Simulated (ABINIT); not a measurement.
# A GW chain in ABINIT: PbSe (Clausthalite), part 3 of 3

How does a plane-wave GW calculation on PbSe (Clausthalite) run from the first input to the gap?

ABINIT 10.8.3; PBE and many-body steps on it, plane waves. Known limits of the many-body steps: not at the basis limit; screening runs away on this mesh; bands may be inverted; screening head approximate; coarse k mesh.

So far. Step 4 (Empty states on the mesh, 4×4×4 mesh, 224 bands): On this mesh the gap is 0.172 eV. Step 5 (Screening, 4×4×4 mesh, 204 bands, screening to 119.7 eV): Local fields lower ε∞ by 5 %. The value itself is an artefact of the mesh, where one narrow direct gap carries too much weight.

**6. Self-energy, 4×4×4 mesh, 204 bands, screening to 119.7 eV**

The self-energy is evaluated for the states that the input lists, and the levels follow from it, in one-shot runs by the linearised quasiparticle equation.

This step: G0W0 on PBE with spin-orbit coupling, plane waves, norm-conserving pseudopotentials.

File run.abi:

```
acell 3*1.0 Angstrom
rprim 
  -0.000000000000 3.060650000000 3.060650000000
  3.060650000000 0.000000000000 3.060650000000
  3.060650000000 3.060650000000 -0.000000000000
ntypat 2
znucl 82 34
natom 2
typat 1 2
xred 
  0.000000000000 0.000000000000 0.000000000000
  0.500000000000 0.500000000000 0.500000000000
pp_dirpath "pseudos"
pseudos "Pb.upf, Se.upf"
ecut 48
nspinor 2
ngkpt 4 4 4
nshiftk 1
shiftk 0 0 0
kptopt 1
chksymbreak 0
istwfk *1
occopt 1
irdwfk 1
optdriver 4
nband 204
gwcalctyp 0
ecutsigx 48
symsigma 0
nkptgw 2
kptgw 
  0.5000000000 0.0000000000 0.0000000000
  0.0000000000 0.0000000000 0.0000000000
bdgw 
  43 50
  43 52
ecuteps 4.4
irdscr 1
ppmodel 1
indata_prefix "in"
outdata_prefix "out"
tmpdata_prefix "tmp"
```

On the command line:

```bash
> OMP_NUM_THREADS=1 mpirun -n 8 abinit run.abi > log
```

Numbers of over 12 decimals in the logs are rounded to 6 here.

Output:

```text
.Version 10.8.3 of ABINIT. v10.8.2 released Aug 2026.

 Symmetries : space group Fm -3 m (#225); Bravais cF (face-center cubic)
[... echo of the input left out ...]
== DATASET  1 ==================================================================
-   mpi_nproc: 8, omp_nthreads: 1 (-1 if OMP is not activated)

--- !DatasetInfo
iteration_state: {dtset: 1, }
dimensions: {natom: 2, nkpt: 8, mband: 204, nsppol: 1, nspinor: 2, nspden: 1, mpw: 6183, }
cutoff_energies: {ecut:  48.0, pawecutdg:  -1.0, }
electrons: {nelect:   4.60000000E+01, charge:   0.00000000E+00, occopt:   1.00000000E+00, tsmear:   1.00000000E-02, }

 SIGMA: Calculation of the GW corrections

 Based on a program developped by R.W. Godby, V. Olevano, G. Onida, and L. Reining.
 Incorporated in ABINIT by V. Olevano, G.-M. Rignanese, and M. Torrent.
.Using double precision arithmetic ; gwpc =  8

[... cell and pseudopotentials left out ...]
--------------------------------------------------------------------------------

 ==== K-mesh for the wavefunctions ====
 Number of points in the irreducible wedge :     8
[... list of points left out ...]
 Together with 48 symmetry operations and time-reversal symmetry
 yields    64 points in the full Brillouin Zone.

 ==== Q-mesh for screening function ====
 Number of points in the irreducible wedge :     8
[... list of points left out ...]
 Together with 48 symmetry operations and time-reversal symmetry
 yields    64 points in the full Brillouin Zone.

 vcoul_init : cutoff-mode = AUXILIARY_FUNCTION
 q-points for optical limit:   1
     1)      0.000010    0.000020    0.000030
 setmesh: FFT mesh size selected  =    54x   54x   54
          total number of points  =       157464

 Number of electrons calculated from density =   46.0000; Expected =   46.0000
 average of density, n =  0.118875
 r_s =    1.2617
 omega_plasma =   33.2584 [eV]

 === KS Band Gaps ===
  >>>> For spin  1
   Minimum direct gap =   0.1717 [eV], located at k-point      :   0.5000  0.0000  0.0000
   Fundamental gap    =   0.1717 [eV], Top of valence bands at :   0.5000  0.0000  0.0000
                                       Bottom of conduction at :   0.5000  0.0000  0.0000
 SIGMA fundamental parameters:
 PLASMON POLE MODEL  1
 number of plane-waves for SigmaX                 6183
 number of plane-waves for SigmaC and W            169
 number of plane-waves for wavefunctions          6183
 number of bands                                   204
 number of independent spin polarizations            1
 number of spinorial components                      2
 number of k-points in IBZ                           8
 number of q-points in IBZ                           8
 number of symmetry operations                      48
 number of k-points in BZ                           64
 number of q-points in BZ                           64
 number of frequencies for dSigma/dE                 9
 frequency step for dSigma/dE [eV]                0.25
 number of omega for Sigma on real axis              0
 max omega for Sigma on real axis  [eV]           0.00
 zcut for avoiding poles [eV]                     0.10

 EPSILON^-1 parameters (SCR file):
 dimension of the eps^-1 matrix on file            169
 dimension of the eps^-1 matrix used               169
 number of plane-waves for wavefunctions          6183
 number of bands                                   204
 number of q-points in IBZ                           8
 number of frequencies                               2
 number of real frequencies                          1
 number of imag frequencies                          1

 matrix elements of self-energy operator (all in [eV])

 Perturbative Calculation

--- !SelfEnergy_ee
iteration_state: {dtset: 1, }
kpoint     : [   0.500,    0.000,    0.000, ]
spin       : 1
KS_gap     :    0.172
QP_gap     :    0.208
Delta_QP_KS:    0.036
data: !SigmaeeData |
     Band     E0 <VxcDFT>   SigX SigC(E0)      Z dSigC/dE  Sig(E)    E-E0       E
       43   5.725 -13.805 -16.057   1.983   0.784  -0.276 -14.016  -0.211   5.514
       44   5.725 -13.805 -16.057   1.983   0.784  -0.276 -14.016  -0.211   5.514
       45   6.992 -11.067 -10.606  -0.474   0.809  -0.235 -11.077  -0.010   6.982
       46   6.992 -11.067 -10.606  -0.474   0.809  -0.235 -11.077  -0.010   6.982
       47   7.164 -14.484 -12.841  -1.611   0.795  -0.258 -14.458   0.026   7.190
       48   7.164 -14.484 -12.841  -1.611   0.795  -0.258 -14.458   0.026   7.190
       49   8.562 -10.671  -7.256  -3.510   0.810  -0.235 -10.748  -0.077   8.485
       50   8.562 -10.671  -7.256  -3.510   0.810  -0.235 -10.748  -0.077   8.485

--- !SelfEnergy_ee
iteration_state: {dtset: 1, }
kpoint     : [   0.000,    0.000,    0.000, ]
spin       : 1
KS_gap     :    4.834
QP_gap     :    5.431
Delta_QP_KS:    0.597
data: !SigmaeeData |
     Band     E0 <VxcDFT>   SigX SigC(E0)      Z dSigC/dE  Sig(E)    E-E0       E
       43   5.406 -13.418 -15.830   2.111   0.781  -0.280 -13.653  -0.235   5.171
       44   5.406 -13.418 -15.830   2.111   0.781  -0.280 -13.653  -0.235   5.171
[...]
48  10.240 -12.832  -8.321  -4.059   0.794  -0.259 -12.473   0.359  10.598
       49  12.605 -11.849  -6.924  -4.788   0.789  -0.267 -11.741   0.109  12.714
       50  12.605 -11.849  -6.924  -4.788   0.789  -0.267 -11.741   0.109  12.714
       51  12.605 -11.849  -6.938  -4.788   0.789  -0.267 -11.752   0.098  12.703
       52  12.605 -11.849  -6.938  -4.788   0.789  -0.267 -11.752   0.098  12.703

== END DATASET(S) ==============================================================
================================================================================

 -outvars: echo values of variables after computation  --------
           etotal      0.0000000000E+00
            nband         204
             nkpt           8
          spgroup         225
 [... the other variables as echoed above ...]

 Calculation completed.
```

Wall time 100 s (8 MPI ranks of AMD EPYC 9R45, shared host); peak memory 4.7 GiB; 13 min of CPU time.

Numbers from this step:

| Quantity | Value |
| --- | --- |
| G0W0 gap on the points computed | 0.2080 eV |
| starting gap on the mesh | 0.1717 eV |
| k of the valence top | 0.5, 0, 0 |
| k of the conduction bottom | 0.5, 0, 0 |
| Z at the valence top | 0.809 |
| Z at the conduction bottom | 0.795 |
| least direct G0W0 gap on the computed points | 0.2080 eV |

The gap on the mesh goes from 0.17 eV to 0.21 eV, a correction of +0.04 eV.

Limits: finite bands, cutoff and mesh; bands may be inverted; screening head approximate; coarse k mesh. v1 is the top filled band, c1 the lowest empty one. Levels before and after the correction, in eV, zero at the valence-band top of each column:

```csv
,conduction bottom,valence top
Kohn-Sham,0.17,0.00
G0W0,0.21,0.00
```

|  | level | energy (eV) |
| --- | --- | --- |
| Kohn-Sham | (0.5 0 0) v4-v3 | -1.268 |
| Kohn-Sham | (0.5 0 0) v2-v1 | 0.000 |
| Kohn-Sham | (0.5 0 0) c1-c2 | 0.172 |
| Kohn-Sham | (0.5 0 0) c3-c4 | 1.570 |
| G0W0 | (0.5 0 0) v4-v3 | -1.468 |
| G0W0 | (0.5 0 0) v2-v1 | 0.000 |
| G0W0 | (0.5 0 0) c1-c2 | 0.208 |
| G0W0 | (0.5 0 0) c3-c4 | 1.503 |

**7. Where the time went**

Times are wall times on 8 MPI ranks of AMD EPYC 9R45, shared host, good to a factor of about two.

```
                          step     time  share  memory (GiB)
                  ground state     28 s    7 %           1.0
bands along the symmetry lines     52 s   12 %           1.0
      empty states on the mesh  1.8 min   25 %           1.0
                     screening  2.3 min   33 %           7.6
                   self-energy    100 s   23 %           4.7
```

**8. Summary of results**

* PBE gap: 0.17 eV, direct
* G0W0 gap on the mesh: 0.21 eV
* GW settings: 4×4×4 mesh, 204 bands, screening to 119.7 eV, Godby-Needs plasmon pole
* known limits: not at the basis limit; screening runs away on this mesh; bands may be inverted; screening head approximate; coarse k mesh

**Reading.** G0W0 moves the gap on the mesh from 0.17 eV to 0.21 eV (+0.04 eV), with Z of 0.81 and 0.80 at the edges. Local fields lower the RPA ε∞ on this mesh from 1442.39 to 1366.78. Only 2 of the mesh's irreducible points were corrected, so a valley elsewhere could overtake. Bands and cutoff are finite, so the gap is not at the basis limit. The miss can reach some tenths of an eV and take either sign; the mesh is an error of its own. In the G0W0 run levels were corrected at 2 k points alone, so a gap called «on the mesh» is the least over those, and an edge elsewhere would be missed. The 4×4×4 mesh is coarse for this cell, which bears on the long-range parts of exchange and screening. On this mesh the RPA ε∞ passes 90, more than nearly any semiconductor shows; a coarse mesh does this where one point with a narrow direct gap carries much weight. The screening is then too strong, and the G0W0 gap should not be taken as the material's. With spin-orbit coupling the starting bands may be inverted, and one-shot GW on such a start is unreliable at the edges. The long-wavelength limit of the screening leaves out the non-local commutator, which shifts ε∞.

[Paths, hosts, dates, memory and timing lines, banners, echoed tables and standing remarks are left out of the program output.]

[Logs are printed without paths, hosts, clocks, repeated set-up lines and the standing remarks that a program may print on its own settings, such as how far it seeks lower states.]

[Runs of the session that timed out or met a known fault of the program may be left out.]

[Hosts, paths, dates, database ids (printed as entryN), source tags and the programs' standing remarks are cut or masked in the printed files.]

[G0W0 gaps are taken among the corrected bands and points alone; a level outside them can change the order at an edge.]

[Where the unnamed code stands beside ABINIT at settings called matched, ABINIT's density can come from a denser mesh and the files from another edition; pairs whose starting gaps differed by over 0.03 eV were left out, so agreement reads better than it is.]
